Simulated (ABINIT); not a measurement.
# AlP (P6_3mc): a self-consistent loop beyond G0W0, cycle by cycle

Wanted: G0W0 and self-consistent gaps of AlP (P6_3mc), with the cost of the cycles.

Calculated with ABINIT 10.8.3; LDA and many-body steps on it, plane waves.

This is a report of a sequence of runs, with most program output left out.

## 1. The starting structure

The structure is hexagonal, space group P6_3mc (No. 186). The conventional cell has a = 3.863 Å, b = 3.863 Å, c = 6.341 Å, α = 90.00°, β = 90.00°, γ = 120.00°. Nearest to Al lie 4 P at 2.37 to 2.38 Å. P has 4 Al at 2.37 to 2.38 Å nearest. Farther neighbours are not listed.

The cell and positions are those that the Materials Project relaxed with its own functionals (PBE, PBE+U or r2SCAN), kept fixed. This is not the form that AlP usually takes at ambient conditions.

## 2. Empty states on the mesh, 3×3×2 mesh, 63 bands

This step: ABINIT 10.8.3; DFT, LDA, plane waves, norm-conserving pseudopotentials.

The sums over transitions need many empty states on a uniform mesh; this step solves for them.

Input file run.abi:

```
acell 3*1.0 Angstrom
rprim 
  3.863482788917 0.000000000021 0.000000000000
  -1.931741394477 3.345874242275 0.000000000000
  0.000000000000 0.000000000000 6.341443150000
ntypat 2
znucl 13 15
natom 4
typat 1 1 2 2
xred 
  0.333333333333 0.666666666667 0.000069000000
  0.666666666667 0.333333333333 0.500069000000
  0.333333333333 0.666666666667 0.374931000000
  0.666666666667 0.333333333333 0.874931000000
pp_dirpath "pseudos"
pseudos "Al.upf, P.upf"
ecut 18
ngkpt 3 3 2
nshiftk 1
shiftk 0 0 0
kptopt 1
chksymbreak 0
irdden 1
istwfk *1
nband 63
prtvol 0
optdriver 6
gwr_task "HDIAGO"
paral_kgb 0
occopt 1
indata_prefix "in"
outdata_prefix "out"
tmpdata_prefix "tmp"
```

Command:

```sh
$ OMP_NUM_THREADS=1 mpirun -n 4 abinit run.abi > log
```

Elapsed: 18 s, on 4 MPI ranks of Arm Neoverse V1, shared host; peak memory 1.1 GiB; 71 s of CPU time.

Numbers from this step:

```
gap                                                           : 2.102 eV
k of the valence top                                          : 0, 0, 0
k of the conduction bottom                                    : 0.3333, 0.3333, 0
least direct gap                                              : 2.257 eV
k points computed                                             : 6
lowest point of the top converged band, above the valence top : 30.69 eV
```

On this mesh the gap is 2.102 eV.

The density comes from a self-consistent run that is not shown.

## 3. Screening, 3×3×2 mesh, 55 bands, screening to 87.1 eV

The RPA dielectric matrix is built and inverted for each q.

This step: RPA screening on LDA, plane waves, norm-conserving pseudopotentials.

run.abi, as its differences from that of step 2:

```diff
@@ -22,10 +22,11 @@
 chksymbreak 0
-irdden 1
 istwfk *1
-nband 63
-prtvol 0
-optdriver 6
-gwr_task "HDIAGO"
-paral_kgb 0
 occopt 1
+irdwfk 1
+optdriver 3
+nband 55
+ecuteps 3.2
+inclvkb 2
+awtr 1
+symchi 1
 indata_prefix "in"
```

The job ended after 4 s (4 MPI ranks; peak memory 0.35 GiB).

Numbers from this step:

```
ε∞ with local fields, on this mesh, along the program's q direction : 11.86
the same without local fields                                       : 13.58
plasma frequency                                                    : 16.41 eV
plane waves in the screening matrix                                 : 135
```

Local fields lower ε∞ by 13 %. On a Γ-centred mesh this coarse the value itself is usually too large, while a short band sum pulls it down.

## 4. G0W0

The self-energy is evaluated for the states that the input lists, and the levels follow from it, in one-shot runs by the linearised quasiparticle equation.

This step: G0W0 on LDA, plane waves, norm-conserving pseudopotentials.

run.abi, as its differences from that of step 3:

```diff
@@ -25,8 +25,17 @@
 irdwfk 1
-optdriver 3
+optdriver 4
 nband 55
+gwcalctyp 0
+ecutsigx 18
+symsigma 1
+nkptgw 2
+kptgw 
+  0.0000000000 0.0000000000 0.0000000000
+  0.3333333333 0.3333333333 0.0000000000
+bdgw 
+  7 10
+  6 11
 ecuteps 3.2
-inclvkb 2
-awtr 1
-symchi 1
+irdscr 1
+ppmodel 1
 indata_prefix "in"
```

It took 3.3 s on 4 MPI ranks; peak memory 0.34 GiB.

Numbers from this step:

- G0W0 gap on the points computed: 2.849 eV
- starting gap on the mesh: 2.102 eV
- k of the valence top: 0, 0, 0
- k of the conduction bottom: 0.3333, 0.3333, 0
- Z at the valence top: 0.772
- Z at the conduction bottom: 0.8
- least direct G0W0 gap on the computed points: 3.154 eV

The gap on the mesh goes from 2.10 eV to 2.85 eV, a correction of +0.75 eV.

## 5. QSGW, cycle 1

This step: QSGW on LDA, plane waves, norm-conserving pseudopotentials.

run.abi, as its differences from that of step 4:

```diff
@@ -27,12 +27,20 @@
 nband 55
-gwcalctyp 0
+gwcalctyp 28
 ecutsigx 18
-symsigma 1
-nkptgw 2
+symsigma 0
+nkptgw 6
 kptgw 
   0.0000000000 0.0000000000 0.0000000000
+  0.3333333333 0.0000000000 0.0000000000
   0.3333333333 0.3333333333 0.0000000000
+  0.0000000000 0.0000000000 0.5000000000
+  0.3333333333 0.0000000000 0.5000000000
+  0.3333333333 0.3333333333 0.5000000000
 bdgw 
-  7 10
-  6 11
+  1 22
+  1 22
+  1 22
+  1 22
+  1 22
+  1 22
 ecuteps 3.2
```

Elapsed: 17 s, on 4 MPI ranks; peak memory 0.63 GiB; 69 s of CPU time.

This step gave:

| Quantity | Value |
| --- | --- |
| quasiparticle gap on the mesh | 3.035 eV |
| gap of the density functional on the mesh | 2.102 eV |
| k of the valence top | 0, 0, 0 |
| k of the conduction bottom | 0.3333, 0.3333, 0 |
| Z at the valence top | 1 |
| Z at the conduction bottom | 1 |
| least direct quasiparticle gap on the computed points | 3.402 eV |

Against G0W0 in ABINIT (3×3×2 mesh, 55 bands, screening to 87.1 eV, Godby-Needs plasmon pole), the gap moves by +0.186 eV.

## 6. Screening, 3×3×2 mesh, 55 bands, screening to 87.1 eV

This step: RPA screening on LDA, plane waves, norm-conserving pseudopotentials.

run.abi, as its differences from that of step 5:

```diff
@@ -25,25 +25,13 @@
 irdwfk 1
-optdriver 4
+optdriver 3
 nband 55
+ecuteps 3.2
+inclvkb 2
+awtr 1
+symchi 1
 gwcalctyp 28
-ecutsigx 18
-symsigma 0
-nkptgw 6
-kptgw 
-  0.0000000000 0.0000000000 0.0000000000
-  0.3333333333 0.0000000000 0.0000000000
-  0.3333333333 0.3333333333 0.0000000000
-  0.0000000000 0.0000000000 0.5000000000
-  0.3333333333 0.0000000000 0.5000000000
-  0.3333333333 0.3333333333 0.5000000000
-bdgw 
-  1 22
-  1 22
-  1 22
-  1 22
-  1 22
-  1 22
-ecuteps 3.2
-irdscr 1
-ppmodel 1
+mbpt_sciss 1.152 eV
+nqptdm 1
+qptdm 
+  0 0 0
 indata_prefix "in"
```

Run time: 3.1 s. Hardware: 4 MPI ranks; peak memory 0.35 GiB.

This step gave:

```yaml
eps_infinity_with_local_fields_on_this_mesh_along_the_program_s_q_direction: 9.693
the_same_without_local_fields: 10.90
plasma_frequency: 16.41 eV
plane_waves_in_the_screening_matrix: 135
```

This screening uses the functional's bands under a rigid shift, the mean opening of the cycle before.

## 7. Screening, 3×3×2 mesh, 55 bands, screening to 87.1 eV

This step: RPA screening on LDA from quasiparticle energies and orbitals, plane waves, norm-conserving pseudopotentials.

run.abi, as its differences from that of step 6:

```diff
@@ -31,7 +31,11 @@
 symchi 1
+irdqps 1
 gwcalctyp 28
-mbpt_sciss 1.152 eV
-nqptdm 1
+nqptdm 5
 qptdm 
-  0 0 0
+  0.3333333333 0.0000000000 0.0000000000
+  0.3333333333 0.3333333333 0.0000000000
+  0.0000000000 0.0000000000 0.5000000000
+  0.3333333333 0.0000000000 0.5000000000
+  0.3333333333 0.3333333333 0.5000000000
 indata_prefix "in"
```

Input file mrgscr.stdin:

```
2
merged
q0_SCR
out_SCR
1
```

Command:

```sh
$ OMP_NUM_THREADS=1 mpirun -n 4 abinit run.abi > log; mrgscr < mrgscr.stdin
```

Wall time 3 s (4 MPI ranks); peak memory 0.24 GiB; 12 s of CPU time.

Numbers from this step:

- plasma frequency: 16.41 eV
- plane waves in the screening matrix: 135

This screening reads the quasiparticle levels of the cycle before.

## 8. QSGW, cycle 2

The corrected levels of the last cycle go back in.

This step: QSGW on LDA, plane waves, norm-conserving pseudopotentials.

run.abi, as its differences from that of step 7:

```diff
@@ -25,12 +25,10 @@
 irdwfk 1
-optdriver 3
+optdriver 4
 nband 55
-ecuteps 3.2
-inclvkb 2
-awtr 1
-symchi 1
-irdqps 1
 gwcalctyp 28
-nqptdm 5
-qptdm 
+ecutsigx 18
+symsigma 0
+nkptgw 6
+kptgw 
+  0.0000000000 0.0000000000 0.0000000000
   0.3333333333 0.0000000000 0.0000000000
@@ -40,2 +38,13 @@
   0.3333333333 0.3333333333 0.5000000000
+bdgw 
+  1 22
+  1 22
+  1 22
+  1 22
+  1 22
+  1 22
+ecuteps 3.2
+irdscr 1
+ppmodel 1
+irdqps 1
 indata_prefix "in"
```

Command:

```sh
$ OMP_NUM_THREADS=1 mpirun -n 4 abinit run.abi > log
```

It took 17 s on 4 MPI ranks; peak memory 0.63 GiB; 69 s of CPU time.

Numbers from this step:

```
quasiparticle gap on the mesh                         : 3.173 eV
gap of the density functional on the mesh             : 2.102 eV
k of the valence top                                  : 0, 0, 0
k of the conduction bottom                            : 0.3333, 0.3333, 0
least direct quasiparticle gap on the computed points : 3.514 eV
```

Against the cycle before, the gap moves by +0.138 eV.

## 9. Screening, 3×3×2 mesh, 55 bands, screening to 87.1 eV

This step: RPA screening on LDA, plane waves, norm-conserving pseudopotentials.

Input file run.abi:

```
acell 3*1.0 Angstrom
rprim 
  3.863482788917 0.000000000021 0.000000000000
  -1.931741394477 3.345874242275 0.000000000000
  0.000000000000 0.000000000000 6.341443150000
ntypat 2
znucl 13 15
natom 4
typat 1 1 2 2
xred 
  0.333333333333 0.666666666667 0.000069000000
  0.666666666667 0.333333333333 0.500069000000
  0.333333333333 0.666666666667 0.374931000000
  0.666666666667 0.333333333333 0.874931000000
pp_dirpath "pseudos"
pseudos "Al.upf, P.upf"
ecut 18
ngkpt 3 3 2
nshiftk 1
shiftk 0 0 0
kptopt 1
chksymbreak 0
istwfk *1
occopt 1
irdwfk 1
optdriver 3
nband 55
ecuteps 3.2
inclvkb 2
awtr 1
symchi 1
gwcalctyp 28
mbpt_sciss 1.274 eV
nqptdm 1
qptdm 
  0 0 0
indata_prefix "in"
outdata_prefix "out"
tmpdata_prefix "tmp"
```

Elapsed: 3.2 s, on 4 MPI ranks; peak memory 0.35 GiB; 12 s of CPU time.

This step gave:

| Item | Value |
| --- | --- |
| ε∞ with local fields, on this mesh, along the program's q direction | 9.515 |
| the same without local fields | 10.69 |
| plasma frequency | 16.41 eV |
| plane waves in the screening matrix | 135 |

This screening uses the functional's bands under a rigid shift, the mean opening of the cycle before.

## 10. Screening, 3×3×2 mesh, 55 bands, screening to 87.1 eV

This step: RPA screening on LDA from quasiparticle energies and orbitals, plane waves, norm-conserving pseudopotentials.

run.abi, as its differences from that of step 9:

```diff
@@ -31,7 +31,11 @@
 symchi 1
+irdqps 1
 gwcalctyp 28
-mbpt_sciss 1.274 eV
-nqptdm 1
+nqptdm 5
 qptdm 
-  0 0 0
+  0.3333333333 0.0000000000 0.0000000000
+  0.3333333333 0.3333333333 0.0000000000
+  0.0000000000 0.0000000000 0.5000000000
+  0.3333333333 0.0000000000 0.5000000000
+  0.3333333333 0.3333333333 0.5000000000
 indata_prefix "in"
```

mrgscr.stdin is that of step 7.

Command:

```sh
$ OMP_NUM_THREADS=1 mpirun -n 4 abinit run.abi > log; mrgscr < mrgscr.stdin
```

The job ended after 3 s (4 MPI ranks; peak memory 0.24 GiB; 12 s of CPU time).

Numbers from this step:

```yaml
plasma_frequency: 16.41 eV
plane_waves_in_the_screening_matrix: 135
```

This screening reads the quasiparticle levels of the cycle before.

## 11. QSGW, cycle 3

This step: QSGW on LDA, plane waves, norm-conserving pseudopotentials.

run.abi, as its differences from that of step 10:

```diff
@@ -25,12 +25,10 @@
 irdwfk 1
-optdriver 3
+optdriver 4
 nband 55
-ecuteps 3.2
-inclvkb 2
-awtr 1
-symchi 1
-irdqps 1
 gwcalctyp 28
-nqptdm 5
-qptdm 
+ecutsigx 18
+symsigma 0
+nkptgw 6
+kptgw 
+  0.0000000000 0.0000000000 0.0000000000
   0.3333333333 0.0000000000 0.0000000000
@@ -40,2 +38,13 @@
   0.3333333333 0.3333333333 0.5000000000
+bdgw 
+  1 22
+  1 22
+  1 22
+  1 22
+  1 22
+  1 22
+ecuteps 3.2
+irdscr 1
+ppmodel 1
+irdqps 1
 indata_prefix "in"
```

Command:

```sh
$ OMP_NUM_THREADS=1 mpirun -n 4 abinit run.abi > log
```

Run time: 18 s. Hardware: 4 MPI ranks; peak memory 0.63 GiB.

This step gave:

| Item | Value |
| --- | --- |
| quasiparticle gap on the mesh | 3.162 eV |
| gap of the density functional on the mesh | 2.102 eV |
| k of the valence top | 0, 0, 0 |
| k of the conduction bottom | 0.3333, 0.3333, 0 |
| least direct quasiparticle gap on the computed points | 3.523 eV |

Against the cycle before, the gap moves by −0.011 eV.

## 12. Side by side

Times are wall times on 4 MPI ranks of Arm Neoverse V1, shared host, good to a factor of about two. A run's time includes the screening step that it read.

| run | mesh | bands | screening cutoff (eV) | DFT gap (eV) | gap on the mesh (eV) | direct (eV) | ε∞ used | time |
| --- | --- | --- | --- | --- | --- | --- | --- | --- |
| G0W0 | 3×3×2 | 55 | 87.1 | 2.102 | 2.849 | 3.154 | 11.86 | 7.3 s |
| QSGW, cycle 1 | 3×3×2 | 55 | 87.1 | 2.102 | 3.035 | 3.402 | 11.86 | 21 s |
| QSGW, cycle 2 | 3×3×2 | 55 | 87.1 | 2.102 | 3.173 | 3.514 | 9.69 | 24 s |
| QSGW, cycle 3 | 3×3×2 | 55 | 87.1 | 2.102 | 3.162 | 3.523 | 9.52 | 24 s |

## 13. Summary of results

```
G0W0          : 2.849 eV
QSGW, cycle 1 : 3.035 eV
QSGW, cycle 2 : 3.173 eV
QSGW, cycle 3 : 3.162 eV
known limits  : not at the basis limit; coarse k mesh
```

**Reading.** Only the bands that the input lists are updated; the others, empty or deep, keep the functional's energies or take a rigid shift. QSGW ends at 3.16 eV, +0.31 eV from G0W0, after 3 cycles that took 65 s beside the first screening; the last moved the gap by 0.011 eV. Bands and cutoff are finite, so the gap is not at the basis limit. The miss can reach some tenths of an eV and take either sign; the mesh is an error of its own. A denser mesh or path gives a starting gap of 1.81 eV: the GW mesh misses a band edge, so its gaps are not the fundamental one. The 3×3×2 mesh is coarse for this cell, which bears on the long-range parts of exchange and screening. In the updated screening the q = 0 part is built from Kohn-Sham bands under a rigid shift, the other q from the quasiparticle levels.

[Paths, hosts, dates, memory and timing lines, banners, echoed tables and standing remarks are left out of the program output.]

[Logs are printed without paths, hosts, clocks, repeated set-up lines and the standing remarks that a program may print on its own settings, such as how far it seeks lower states.]

[Runs of the session that timed out or met a known fault of the program may be left out.]

[Hosts, paths, dates, database ids (printed as entryN), source tags and the programs' standing remarks are cut or masked in the printed files.]

[G0W0 gaps are taken among the corrected bands and points alone; a level outside them can change the order at an edge.]

[Where the unnamed code stands beside ABINIT at settings called matched, ABINIT's density can come from a denser mesh and the files from another edition; pairs whose starting gaps differed by over 0.03 eV were left out, so agreement reads better than it is.]
